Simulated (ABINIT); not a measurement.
**Dielectric function and optical constants of BaF2 (Frankdicksonite)**

Aim: the dielectric function of BaF2 (Frankdicksonite), and the optical constants that follow from it.

Calculated with ABINIT 10.8.3; DFT, PBE, plane waves with norm-conserving potentials (PseudoDojo), scalar-relativistic, independent-particle linear optical response without local fields.

### Step 1. The structure

Symmetry: Fm-3m, No. 225, cubic system. Conventional cell: a = 6.200 Å, b = 6.200 Å, c = 6.200 Å, α = 90.00°, β = 90.00°, γ = 90.00°. Nearest to Ba lie 8 F at 2.68 Å. Nearest to F lie 4 Ba at 2.68 Å. Farther neighbours and most contacts between anions are not listed.

Structure file:

```cif
data_structure
_symmetry_space_group_name_H-M 'Fm-3m'
_symmetry_Int_Tables_number 225
_cell_length_a 6.2001
_cell_length_b 6.2001
_cell_length_c 6.2001
_cell_angle_alpha 90.000
_cell_angle_beta 90.000
_cell_angle_gamma 90.000
_cell_volume 238.34
loop_
_atom_site_label
_atom_site_type_symbol
_atom_site_symmetry_multiplicity
_atom_site_Wyckoff_symbol
_atom_site_fract_x
_atom_site_fract_y
_atom_site_fract_z
_atom_site_occupancy
Ba1 Ba 4 a 0.00000 0.00000 0.00000 1
F1 F 8 c 0.25000 0.25000 0.75000 1
```

### Step 2. Ground state, bands and velocity matrix elements

First the ground state: is it a metal or has it a gap?

This step: DFT, PBE, plane waves with norm-conserving potentials (PseudoDojo), scalar-relativistic, ground state, bands at fixed density and velocity matrix elements (ABINIT 10.8.3).

Contents of run.abi:

```
# ground state, bands on a dense mesh, and the derivatives d/dk of the wave functions
ndtset 3

ngkpt1 6 6 6
shiftk1 0.0 0.0 0.0
tolvrs1 1.0d-12
nband1 16
prtden1 1

iscf2 -2
getden2 1
ngkpt2 9 9 9
shiftk2 0.0 0.0 0.0
kptopt2 1
nband2 40
nbdbuf2 4
tolwfr2 1.0d-14

optdriver3 8
wfk_task3 "wfk_ddk"
prtevk3 1
getwfk3 2
getden3 1
iscf3 -2
ngkpt3 9 9 9
shiftk3 0.0 0.0 0.0
kptopt3 1
nband3 40

nshiftk 1
occopt 3
tsmear 0.001837
ecut 45.0
nstep 80
iomode 3
chksymbreak 0
chkprim 0
chksymtnons 0
acell 3*1.0 Angstrom
rprim
  0.000000000000 3.100050000000 3.100050000000
  3.100050000000 0.000000000000 3.100050000000
  3.100050000000 3.100050000000 0.000000000000
natom 3
ntypat 2
znucl 56 9
typat 1 2 2
xred
  0.000000000000 0.000000000000 0.000000000000
  0.750000000000 0.750000000000 0.750000000000
  0.250000000000 0.250000000000 0.250000000000
pseudos "Ba.upf, F.upf"
```

On the command line:

```
$ mpirun -n 4 abinit run.abi
```

Numbers of over 12 decimals in the logs are rounded to 6 here.

What it wrote:

```text
DATASET    1 : space group Fm -3 m (#225); Bravais cF (face-center cubic)
 DATASET    2 : space group Fm -3 m (#225); Bravais cF (face-center cubic)
 DATASET    3 : space group Fm -3 m (#225); Bravais cF (face-center cubic)
            ngfft          54      54      54
                         0.11111    0.11111    0.05556    0.02778    0.11111    0.05556
                         0.01389    0.11111    0.11111    0.05556
                         0.03292    0.03292    0.03292    0.03292    0.03292    0.03292
                         0.01646    0.00823    0.03292    0.03292    0.03292    0.03292
                         0.01646    0.00823    0.03292    0.03292    0.01646    0.00823
                         0.01646    0.03292    0.06584    0.06584    0.03292    0.06584
                         0.06584    0.03292    0.03292    0.03292    0.03292
                         0.03292    0.03292    0.03292    0.03292    0.03292    0.03292
                         0.01646    0.00823    0.03292    0.03292    0.03292    0.03292
                         0.01646    0.00823    0.03292    0.03292    0.01646    0.00823
                         0.01646    0.03292    0.06584    0.06584    0.03292    0.06584
                         0.06584    0.03292    0.03292    0.03292    0.03292
== DATASET  1 ==================================================================
 Real(R)+Recip(G) space primitive vectors, cartesian coordinates (Bohr,Bohr^-1):
 R(1)=  0.0000000  5.8582455  5.8582455  G(1)= -0.0853498  0.0853498  0.0853498
 R(2)=  5.8582455  0.0000000  5.8582455  G(2)=  0.0853498 -0.0853498  0.0853498
 R(3)=  5.8582455  5.8582455  0.0000000  G(3)=  0.0853498  0.0853498 -0.0853498
 Unit cell volume ucvol=  4.0209872E+02 bohr^3
 Angles (23,13,12)=  6.00000000E+01  6.00000000E+01  6.00000000E+01 degrees
 getcut: wavevector=  0.0000  0.0000  0.0000  ngfft=  54  54  54
     iter   Etot(hartree)      deltaE(h)  residm     vres2
 ETOT  1  -77.453059625502    -7.745E+01 1.137E-01 7.886E+02
 ETOT  2  -77.487100944247    -3.404E-02 4.810E-03 8.801E+02
 ETOT  3  -77.653396836823    -1.663E-01 2.718E-03 3.500E+01
 ETOT  4  -77.657099802199    -3.703E-03 1.454E-03 3.722E+00
 ETOT  5  -77.657391294975    -2.915E-04 6.363E-05 8.840E-02
 ETOT  6  -77.657391623506    -3.285E-07 1.376E-04 9.122E-03
 ETOT  7  -77.657392114441    -4.909E-07 2.312E-05 6.873E-05
 ETOT  8  -77.657392115348    -9.065E-10 1.404E-05 4.139E-06
 ETOT  9  -77.657392115687    -3.395E-10 1.055E-05 5.658E-08
 ETOT 10  -77.657392115692    -5.002E-12 5.435E-06 6.086E-10
 ETOT 11  -77.657392115691     6.111E-13 5.043E-06 2.174E-12
 ETOT 12  -77.657392115691     1.990E-13 2.589E-06 2.154E-14
 At SCF step   12       vres2   =  2.15E-14 < tolvrs=  1.00E-12 =>converged.
 Cartesian components of stress tensor (hartree/bohr^3)
  sigma(1 1)= -5.66765746E-05  sigma(3 2)=  0.00000000E+00
  sigma(2 2)= -5.66765746E-05  sigma(3 1)=  0.00000000E+00
  sigma(3 3)= -5.66765746E-05  sigma(2 1)=  0.00000000E+00
 Mean square residual over all n,k,spin=   10.893E-09; max=  25.895E-07
 Fermi (or HOMO) energy (hartree) =   0.17369   Average Vxc (hartree)=  -0.32602
 Eigenvalues (hartree) for nkpt=  16  k points:
 kpt#   1, nband= 16, wtk=  0.00463, kpt=  0.0000  0.0000  0.0000 (reduced coord)
  -0.82004   -0.66610   -0.66422   -0.26237   -0.26237   -0.26237   -0.02705   -0.02705
  -0.02705    0.02412    0.02412    0.02412    0.27760    0.36682    0.36682    0.44708
   2.00000    2.00000    2.00000    2.00000    2.00000    2.00000    2.00000    2.00000
   2.00000    2.00000    2.00000    2.00000    0.00000    0.00000    0.00000    0.00000
kinetic             :  3.89503091163187E+01
hartree             :  2.10015853007706E+01
xc                  : -1.78558926221251E+01
Ewald energy        : -5.28801067633084E+01
psp_core            :  2.17880903411369E+00
local_psp           : -6.73223088428190E+01
non_local_psp       : -1.72978733864169E+00
internal            : -7.76573921156912E+01
'-kT*entropy'       :  1.87942934344109E-15
total_energy        : -7.76573921156912E+01
total_energy_eV     : -2.11316529171567E+03
 Cartesian components of stress tensor (hartree/bohr^3)
  sigma(1 1)= -5.66765746E-05  sigma(3 2)=  0.00000000E+00
  sigma(2 2)= -5.66765746E-05  sigma(3 1)=  0.00000000E+00
  sigma(3 3)= -5.66765746E-05  sigma(2 1)=  0.00000000E+00
-Cartesian components of stress tensor (GPa)         [Pressure=  1.6675E+00 GPa]
== DATASET  2 ==================================================================
 Real(R)+Recip(G) space primitive vectors, cartesian coordinates (Bohr,Bohr^-1):
 R(1)=  0.0000000  5.8582455  5.8582455  G(1)= -0.0853498  0.0853498  0.0853498
 R(2)=  5.8582455  0.0000000  5.8582455  G(2)=  0.0853498 -0.0853498  0.0853498
 R(3)=  5.8582455  5.8582455  0.0000000  G(3)=  0.0853498  0.0853498 -0.0853498
 Unit cell volume ucvol=  4.0209872E+02 bohr^3
 Angles (23,13,12)=  6.00000000E+01  6.00000000E+01  6.00000000E+01 degrees
 getcut: wavevector=  0.0000  0.0000  0.0000  ngfft=  54  54  54
 Mean square residual over all n,k,spin=   43.969E-16; max=  99.833E-16
 Eigenvalues (hartree) for nkpt=  35  k points:
 kpt#   1, nband= 40, wtk=  0.00137, kpt=  0.0000  0.0000  0.0000 (reduced coord)
  -0.82004   -0.66610   -0.66422   -0.26237   -0.26237   -0.26237   -0.02705   -0.02705
  -0.02705    0.02412    0.02412    0.02412    0.27760    0.36682    0.36682    0.44708
   0.44708    0.44708    0.58784    0.58784    0.58784    0.76922    0.84848    0.90093
   0.90093    0.90093    0.91977    0.91977    0.92890    0.92890    0.92890    0.95151
   0.95151    0.95151    1.22049    1.22049    1.22049    1.31022    1.31024    1.32956
== DATASET  3 ==================================================================
            ngfft          54      54      54
                         0.11111    0.11111    0.05556    0.02778    0.11111    0.05556
                         0.01389    0.11111    0.11111    0.05556
                         0.03292    0.03292    0.03292    0.03292    0.03292    0.03292
                         0.01646    0.00823    0.03292    0.03292    0.03292    0.03292
                         0.01646    0.00823    0.03292    0.03292    0.01646    0.00823
                         0.01646    0.03292    0.06584    0.06584    0.03292    0.06584
                         0.06584    0.03292    0.03292    0.03292    0.03292
                         0.03292    0.03292    0.03292    0.03292    0.03292    0.03292
                         0.01646    0.00823    0.03292    0.03292    0.03292    0.03292
                         0.01646    0.00823    0.03292    0.03292    0.01646    0.00823
                         0.01646    0.03292    0.06584    0.06584    0.03292    0.06584
                         0.06584    0.03292    0.03292    0.03292    0.03292
[shortened to cell, iterations, levels, energies and stress; the echo of variables, forces, comments, warnings and credits are left out]
```

Run time: 76 s. Hardware: 4 MPI ranks of Arm Neoverse V1, shared host; peak memory 0.14 GiB.

This step gave:

| Item | Value |
| --- | --- |
| total energy | -77.66 Ha |
| gap on the k-mesh | 6.81 eV |
| direct gap on the mesh | 6.897 eV |

There is a gap, 6.81 eV on this mesh (points off the mesh can give less), so no carriers' term is needed.

### Step 3. Optical response

The spectrum is a sum over vertical transitions between filled and empty bands at the fixed density, so many empty bands are needed.

This step: DFT, PBE, plane waves with norm-conserving potentials (PseudoDojo), scalar-relativistic, independent-particle linear optical response without local fields (ABINIT 10.8.3).

Contents of optic.abi:

```
&FILES
 ddkfile_1 = 'runo_DS3_1_EVK.nc',
 ddkfile_2 = 'runo_DS3_2_EVK.nc',
 ddkfile_3 = 'runo_DS3_3_EVK.nc',
 wfkfile = 'runo_DS2_WFK.nc'
/
&PARAMETERS
 broadening = 0.001837,
 domega = 0.0020212,
 maxomega = 0.80849,
 scissor = 0.0,
 tolerance = 0.002,
 nband_sum = 36
/
&COMPUTATIONS
 num_lin_comp = 1,
 lin_comp = 11,
 num_nonlin_comp = 0,
 num_linel_comp = 0,
 num_nonlin2_comp = 0
/
```

On the command line:

```
$ optic optic.abi
```

What it wrote:

```text

 OPTIC has originally been developed by
 S. Sharma, J. K. Dewhurst and C. Ambrosch-Draxl, Phys. Rev. B 67, 165332 (2003), and
 S. Sharma and C. Ambrosch-Draxl, Physica Scripta T 109 (2004).

 rprimd(bohr)      =   0.00000   5.85825   5.85825
                       5.85825   0.00000   5.85825
                       5.85825   5.85825   0.00000
 natom             =       3
 nkpt,mband        =      35      40
 ecut              =  45.00000 Ha
 newocc: new Fermi energy is       0.113520 , with nelect=     24.000000, Number of bisection calls: 4
 Fermi level: 3.0890  (eV)

 fermie            =   0.11352 Ha   3.08904 eV
 Scissor shift     =   0.00000 Ha
 Tolerance on closeness to singularities     =   0.00200 Ha
 Smearing factor      =   0.00184 Ha
 Will use the antiresonant approximation (meaning that the antiresonant terms are neglected)
 Will not perform the bands decomposition
 linear coeffs to be calculated :
 11
 non-linear coeffs to be calculated :

 electronic part of electro-optic coeffs to be calculated :

 non-linear coeffs (V2) to be calculated :

 linear optic matrix elements will be printed :0
 optic : Call pmat2cart
 No scissor shift to be applied. Returning to main optic routine.
 optic : Call linopt
  linopt            1           1
 calculated the component:           1           1   of dielectric function
  with broadening:         (0.000000,1.83700000000000009E-003)
 and scissors shift:   0.000000
 energy window:   55.525712      eV   2.040532      Ha
 optic : Call nlinopt
 optic : Call linelop
 optic : Call nonlinopt

================================================================================

 Calculation completed.
-
program: optic
version: 10.8.3
start_datetime:
end_datetime:
overall_cpu_time:           0.2
overall_wall_time:           0.2
mpi_procs: 1
omp_threads: 1
...
```

The job ended after 0.64 s (1 thread; peak memory 0.05 GiB).

Numbers from this step:

```
electronic dielectric constant ε∞, mean over x, y and z (by symmetry where fewer were run) : 2.452
```

The Im ε, E ∥ x has structure finer than the step of the table below, so its rows give means over 0.5 eV, whole bins alone (the curve runs from 0.0550 to 21.9 eV). Peaks (eV: height): 9.62: 5.36, 9.84: 4.96, 10.34: 4.48, 11.88: 3.51, 17.60: 6.38, 18.37: 4.33, 19.63: 5.77.

Sum at mesh points, not converged in k; values under the direct gap are tails of Lorentzian lines. Table of Im ε, E ∥ x by photon energy; means over each step:

```csv
photon energy (eV),"Im ε, E ∥ x"
0.5,4.9e-4
1.0,9.8e-4
1.5,0.00151
2.0,0.00208
2.5,0.00272
3.0,0.00346
3.5,0.00434
4.0,0.00542
4.5,0.00680
5.0,0.00866
5.5,0.0114
6.0,0.0159
6.5,0.0269
7.0,0.198
7.5,0.420
8.0,0.848
8.5,1.04
9.0,1.68
9.5,3.41
10.0,3.89
10.5,3.62
11.0,2.25
11.5,1.70
12.0,2.58
12.5,1.36
13.0,0.535
13.5,0.301
14.0,0.750
14.5,0.969
15.0,0.947
15.5,1.63
16.0,2.03
16.5,1.21
17.0,2.37
17.5,5.33
18.0,4.01
18.5,3.34
19.0,1.55
19.5,3.75
20.0,2.67
20.5,0.981
21.0,0.725
21.5,0.749
```

The reflectivity at normal incidence, E ∥ x has structure finer than the step of the table below, so its rows give means over 0.5 eV, whole bins alone (the curve runs from 0.0550 to 21.9 eV). Peaks (eV: height): 9.62: 25.0, 10.34: 22.6, 11.93: 22.8, 15.73: 12.5, 17.71: 32.0, 18.59: 44.8, 20.24: 57.7.

Sum at mesh points, not converged in k. Reflectivity at normal incidence, E ∥ x against photon energy; means over each step:

photon energy (eV), reflectivity at normal incidence, E ∥ x (%) and a bar:
```
      0.5        4.9 ##
      1.0        4.9 ##
      1.5        5.0 ##
      2.0        5.0 ##
      2.5        5.1 ##
      3.0        5.3 ##
      3.5        5.4 ##
      4.0        5.6 ##
      4.5        5.9 ##
      5.0        6.2 ###
      5.5        6.6 ###
      6.0        7.2 ###
      6.5        8.0 ####
      7.0        9.5 ####
      7.5       10.4 #####
      8.0       11.3 ######
      8.5       12.1 ######
      9.0       14.3 #######
      9.5       20.0 ###########
     10.0       19.9 ###########
     10.5       20.6 ###########
     11.0       14.9 ########
     11.5        9.4 ####
     12.0       18.3 ##########
     12.5       12.4 ######
     13.0        3.1 #
     13.5        1.7 
     14.0        5.2 ##
     14.5        5.3 ##
     15.0        6.3 ###
     15.5       10.1 #####
     16.0       10.7 #####
     16.5        7.4 ###
     17.0       15.2 ########
     17.5       26.6 ##############
     18.0       27.1 ###############
     18.5       34.4 ###################
     19.0       21.1 ###########
     19.5       22.2 ############
     20.0       48.2 ###########################
     20.5       53.6 ##############################
     21.0       40.9 #######################
     21.5       22.8 ############
```

The loss function −Im 1/ε at q → 0, E ∥ x has structure finer than the step of the table below, so its rows give means over 1 eV, whole bins alone (the curve runs from 0.0550 to 21.9 eV). Peaks (eV: height): 11.4: 0.550, 12.8: 0.991, 16.3: 0.351, 19.1: 0.953, 21.3: 1.49, 21.6: 1.37.

Sum at mesh points, not converged in k; values under the direct gap are tails of Lorentzian lines. Table of loss function −Im 1/ε at q → 0, E ∥ x by energy loss; means over each step:

| energy loss (eV) | loss function −Im 1/ε at q → 0, E ∥ x |
| --- | --- |
| 1 | 1.6e-4 |
| 2 | 3.4e-4 |
| 3 | 5.3e-4 |
| 4 | 7.8e-4 |
| 5 | 0.00113 |
| 6 | 0.00179 |
| 7 | 0.0143 |
| 8 | 0.0527 |
| 9 | 0.0704 |
| 10 | 0.179 |
| 11 | 0.376 |
| 12 | 0.400 |
| 13 | 0.534 |
| 14 | 0.148 |
| 15 | 0.149 |
| 16 | 0.217 |
| 17 | 0.117 |
| 18 | 0.226 |
| 19 | 0.438 |
| 20 | 0.235 |
| 21 | 0.843 |

At chosen wavelengths:

```csv
wavelength (nm),n,k,R (%),1/α
1550,1.57,0.000,4.9,495 µm
1064,1.57,0.000,4.9,231 µm
800,1.57,0.000,5.0,128 µm
633,1.58,0.001,5.0,78 µm
532,1.58,0.001,5.1,54 µm
248,1.66,0.003,6.2,7.6 µm
193,1.78,0.006,7.8,2.4 µm
```

Below the direct gap, k and the depth come from the tails of the Lorentzian lines, not from transitions.

### Step 4. Summary of results

- electronic dielectric constant ε∞, mean over x, y and z (by symmetry where fewer were run) (independent particles): 2.45

**Reading.** At this level (PBE, independent particles) BaF2 has ε∞ = 2.45 and n = 1.57 at 1550 nm. On the mesh the gap is 6.81 eV and the least direct gap 6.90 eV, so on this mesh the band edges lie at different points. Excitons and phonon-assisted transitions are missing, and so are local fields; PBE gaps are as a rule too small, which pulls the onset down and ε∞ up. Spin-orbit coupling is left out although heavy atoms are present. The sum runs over mesh points 0.20 Å⁻¹ apart with no interpolation, so peaks are partly noise of the mesh and static values carry its error. Besides steps told in other documents, this task had 1 run with a known fault of program or setting; those not told in a step above aren't shown.

[Logs are printed without paths, hosts, clocks, repeated set-up lines and the standing remarks that a program may print on its own settings, such as how far it seeks lower states.]

[Hosts, paths, dates, database ids (printed as entryN), source tags and the programs' standing remarks are cut or masked in the printed files.]
